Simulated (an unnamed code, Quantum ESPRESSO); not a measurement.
# Rb2Te (Fm-3m): a worked LO-TO splitting

Aim: work out the LO frequency and the static dielectric constant of Rb2Te (Fm-3m) from one linear-response run, then check them.

Calculated with Quantum ESPRESSO 7.5; DFT LDA, scalar-relativistic, plane waves, PseudoDojo norm-conserving pseudopotentials.

### Step 1. The relaxed structure

It takes space group Fm-3m (No. 225, cubic). Conventional cell: a = 8.262 Å, b = 8.262 Å, c = 8.262 Å, α = 90.00°, β = 90.00°, γ = 90.00°. Nearest to Rb lie 4 Te at 3.58 Å. Te has 8 Rb at 3.58 Å nearest. Farther neighbours and most contacts between anions are not listed.

As a file:

```cif
data_structure
_symmetry_space_group_name_H-M 'P 1'
_symmetry_Int_Tables_number 1
_cell_length_a 5.8424
_cell_length_b 5.8424
_cell_length_c 5.8424
_cell_angle_alpha 60.000
_cell_angle_beta 60.000
_cell_angle_gamma 60.000
_cell_volume 141.01
loop_
_atom_site_label
_atom_site_type_symbol
_atom_site_fract_x
_atom_site_fract_y
_atom_site_fract_z
_atom_site_occupancy
Rb1 Rb 0.75000 0.75000 0.75000 1
Rb2 Rb 0.25000 0.25000 0.25000 1
Te3 Te 0.00000 0.00000 0.00000 1
```

This is the cell after its relaxation at this level of theory, not the database cell from which that began.

### Step 2. What the response run gave

A linear-response run on the relaxed cell, with the response to an electric field; only its zone-centre results are used. Cutoff 68 Ry, k mesh 6×6×6.

Log:

```text
[banners, grids, parts of the stress and lines that vanish by symmetry left out]
Program PHONON v.7.5
     Reading xml data from directory:

[...]
Exchange-correlation= PW
                           (   1   4   0   0   0   0   0)
[...]
kinetic-energy cut-off    =      68.0000  Ry
     charge density cut-off    =     272.0000  Ry
     convergence threshold     =      1.0E-18
[...]
Exchange-correlation= PW
                           (   1   4   0   0   0   0   0)
[...]
q = (   0.0000000   0.0000000   0.0000000 )
     49 Sym.Ops. (with q -> -q+G )
     G cutoff = 1679.6540  (  71921 G-vectors)     FFT grid: ( 60, 60, 60)
     number of k points=    16
[...]
Mode symmetry, O_h (m-3m)  point group:
[...]
Dielectric constant
[...]
End of electric fields calculation
          Dielectric constant in cartesian axis
          (       3.636034494       0.000000000       0.000000000 )
          (      -0.000000000       3.636034494      -0.000000000 )
          (       0.000000000       0.000000000       3.636034494 )
          Effective charges (d Force / dE) in cartesian axis without acoustic sum rule applied (asr)
           atom    1  Rb    Mean Z*:        0.94213
      Ex  (        0.94213        0.00000        0.00000 )
      Ey  (        0.00000        0.94213       -0.00000 )
      Ez  (        0.00000       -0.00000        0.94213 )
           atom    2  Rb    Mean Z*:        0.94213
      Ex  (        0.94213        0.00000       -0.00000 )
      Ey  (        0.00000        0.94213       -0.00000 )
      Ez  (        0.00000       -0.00000        0.94213 )
           atom    3  Te    Mean Z*:       -1.88735
      Ex  (       -1.88735        0.00000        0.00000 )
      Ey  (        0.00000       -1.88735       -0.00000 )
      Ez  (        0.00000       -0.00000       -1.88735 )
          Effective charges Sum: Mean:       -0.00310
[...]
Effective charges (d Force / dE) in cartesian axis with asr applied:
           atom    1  Rb    Mean Z*:        0.94316
[...]
atom    2  Rb    Mean Z*:        0.94316
[...]
atom    3  Te    Mean Z*:       -1.88632
[...]
Representation #   1 modes #   1   2   3
[...]
End of self-consistent calculation
     Convergence has been achieved
     Representation #   2 modes #   4   5   6
[...]
End of self-consistent calculation
     Convergence has been achieved
     Representation #   3 modes #   7   8   9
[...]
End of self-consistent calculation
     Convergence has been achieved
[...]
Dielectric constant in cartesian axis
          (       3.636034494       0.000000000       0.000000000 )
          (      -0.000000000       3.636034494      -0.000000000 )
          (       0.000000000       0.000000000       3.636034494 )
          Effective charges (d Force / dE) in cartesian axis without acoustic sum rule applied (asr)
           atom    1  Rb    Mean Z*:        0.94213
      Ex  (        0.94213        0.00000        0.00000 )
      Ey  (        0.00000        0.94213       -0.00000 )
      Ez  (        0.00000       -0.00000        0.94213 )
           atom    2  Rb    Mean Z*:        0.94213
      Ex  (        0.94213        0.00000       -0.00000 )
      Ey  (        0.00000        0.94213       -0.00000 )
      Ez  (        0.00000       -0.00000        0.94213 )
           atom    3  Te    Mean Z*:       -1.88735
      Ex  (       -1.88735        0.00000        0.00000 )
      Ey  (        0.00000       -1.88735       -0.00000 )
      Ez  (        0.00000       -0.00000       -1.88735 )
          Effective charges Sum: Mean:       -0.00310
[...]
Effective charges (d Force / dE) in cartesian axis with asr applied:
           atom    1  Rb    Mean Z*:        0.94316
[...]
atom    2  Rb    Mean Z*:        0.94316
[...]
atom    3  Te    Mean Z*:       -1.88632
[...]
q = (    0.000000000   0.000000000   0.000000000 )
[...]
freq (    1) =      -0.051510 [THz] =      -1.718198 [cm-1]
     freq (    2) =      -0.051510 [THz] =      -1.718198 [cm-1]
     freq (    3) =      -0.051510 [THz] =      -1.718198 [cm-1]
     freq (    4) =       2.279899 [THz] =      76.049237 [cm-1]
     freq (    5) =       2.279899 [THz] =      76.049237 [cm-1]
     freq (    6) =       2.279899 [THz] =      76.049237 [cm-1]
     freq (    7) =       2.728069 [THz] =      90.998570 [cm-1]
     freq (    8) =       2.728069 [THz] =      90.998570 [cm-1]
     freq (    9) =       2.728069 [THz] =      90.998570 [cm-1]
[...]
Mode symmetry, O_h (m-3m)  point group:
     freq (   1-   3) =         -1.7  [cm-1]   --> T_1u G_15  G_4- I
     freq (   4-   6) =         76.0  [cm-1]   --> T_2g G_25' G_5+ R
     freq (   7-   9) =         91.0  [cm-1]   --> T_1u G_15  G_4- I

   JOB DONE.
```

```csv
quantity,value
cell volume Ω (Å³),141.013
mass of Rb (u),85.468
mass of Te (u),127.600
"Born charge of Rb, raw (e)",0.942
"Born charge of Te, raw (e)",-1.887
ε∞,3.636
ω(TO) after the sum rule (cm⁻¹),91.0
```

### Step 3. The calculation

The charges must sum to zero over the cell; taking off their mean, -0.001 e, leaves Z* = -1.886 e on Te. In the polar mode Te moves against the two Rb, so the reduced mass is μ = 127.60 × 170.94 / 298.54 = 73.061 u.

A longitudinal wave builds up a field that adds to the restoring force: ω(LO)² = ω(TO)² + 4π Z*² / (μ Ω ε∞), in Hartree atomic units. With μ = 133182 electron masses and Ω = 951.60 bohr³ the second term is 9.7033e-08 Ha², or 4674 cm⁻² (1 Ha = 219474.6 cm⁻¹).

So ω(LO) = √(8285 + 4674) = 113.8 cm⁻¹, and by the Lyddane-Sachs-Teller relation ε₀ = ε∞ (ω(LO)/ω(TO))² = 5.69.

### Step 4. Check against the program

The analysis program adds the same non-analytic term to the full matrix, here for q along (1 0 0).

Log:

```text
[banners, grids, parts of the stress and lines that vanish by symmetry left out]
[banner, memory and clock lines left out]
Program DYNMAT v.7.5

     Reading Dynamical Matrix from file g.dyn
     ...Force constants read
     ...epsilon and Z* read

     Polarizability (A^3 units)
     multiply by 0.532289 for Clausius-Mossotti correction
        29.580168   -0.000000    0.000000
         0.000000   29.580168    0.000000
         0.000000   -0.000000   29.580168

     IR activities are in (D/A)^2/amu units

# mode   [cm-1]    [THz]      IR
    1     -0.00   -0.0000    0.0000
    2     -0.00   -0.0000    0.0000
[...]
8     91.02    2.7286    1.1236
    9    113.83    3.4126    1.1236

[end of the log left out, with the tail of the file of modes that dynmat.x writes under the same name]
```

ε₀ comes from the program's run without a direction of q.

```csv
quantity,by hand,program
ω(LO) (cm⁻¹),113.8,113.8
ε₀,5.69,5.69
```

### Step 5. Results

| Item | Value |
| --- | --- |
| TO mode | 91.02 cm⁻¹ |
| LO mode | 113.8 cm⁻¹ |
| static dielectric constant | 5.688 |

**Reading.** The LO mode of Rb2Te (Fm-3m) lies at 114 cm⁻¹, 23 cm⁻¹ above the TO mode; the formula meets the program within 0.1 cm⁻¹, as it must for a cubic crystal with one polar mode. ω(LO)² − ω(TO)² goes with Z*²/ε∞: an error of 5 % in ε∞ would move the LO mode by 1.0 cm⁻¹, and semilocal functionals tend to overestimate ε∞. These are harmonic values at zero temperature, at the volume of this functional, for the structure held cubic; stability elsewhere in the zone is no part of this calculation.

Measured cost of this study's runs, whether or not they are used above (LDA, Rb2Te, 3 atoms, k-mesh 6×6×6, cutoff 68 Ry), on shared hosts:

| program | run | hardware | runs | wall time |
| --- | --- | --- | --- | --- |
| Quantum ESPRESSO's pw.x | SCF | 4 MPI ranks of Arm Neoverse V2 | 1 | 15 s |
| Quantum ESPRESSO's ph.x | phonons by linear response | 4 MPI ranks of Arm Neoverse V2 | 1 | 6.9 min |
| Quantum ESPRESSO's dynmat.x | zone-centre modes, IR and Raman | 1 thread of Arm Neoverse V2 | 2 | 0.47 s each |

Each time is that of one step. Some steps read the files of earlier runs, which need not all be listed here.

[Host names and launcher messages were left out of these logs when they were recorded.]

[Logs are printed without paths, hosts, clocks, repeated set-up lines and the standing remarks that a program may print on its own settings, such as how far it seeks lower states.]

[Hosts, paths, dates, database ids (printed as entryN), source tags and the programs' standing remarks are cut or masked in the printed files.]
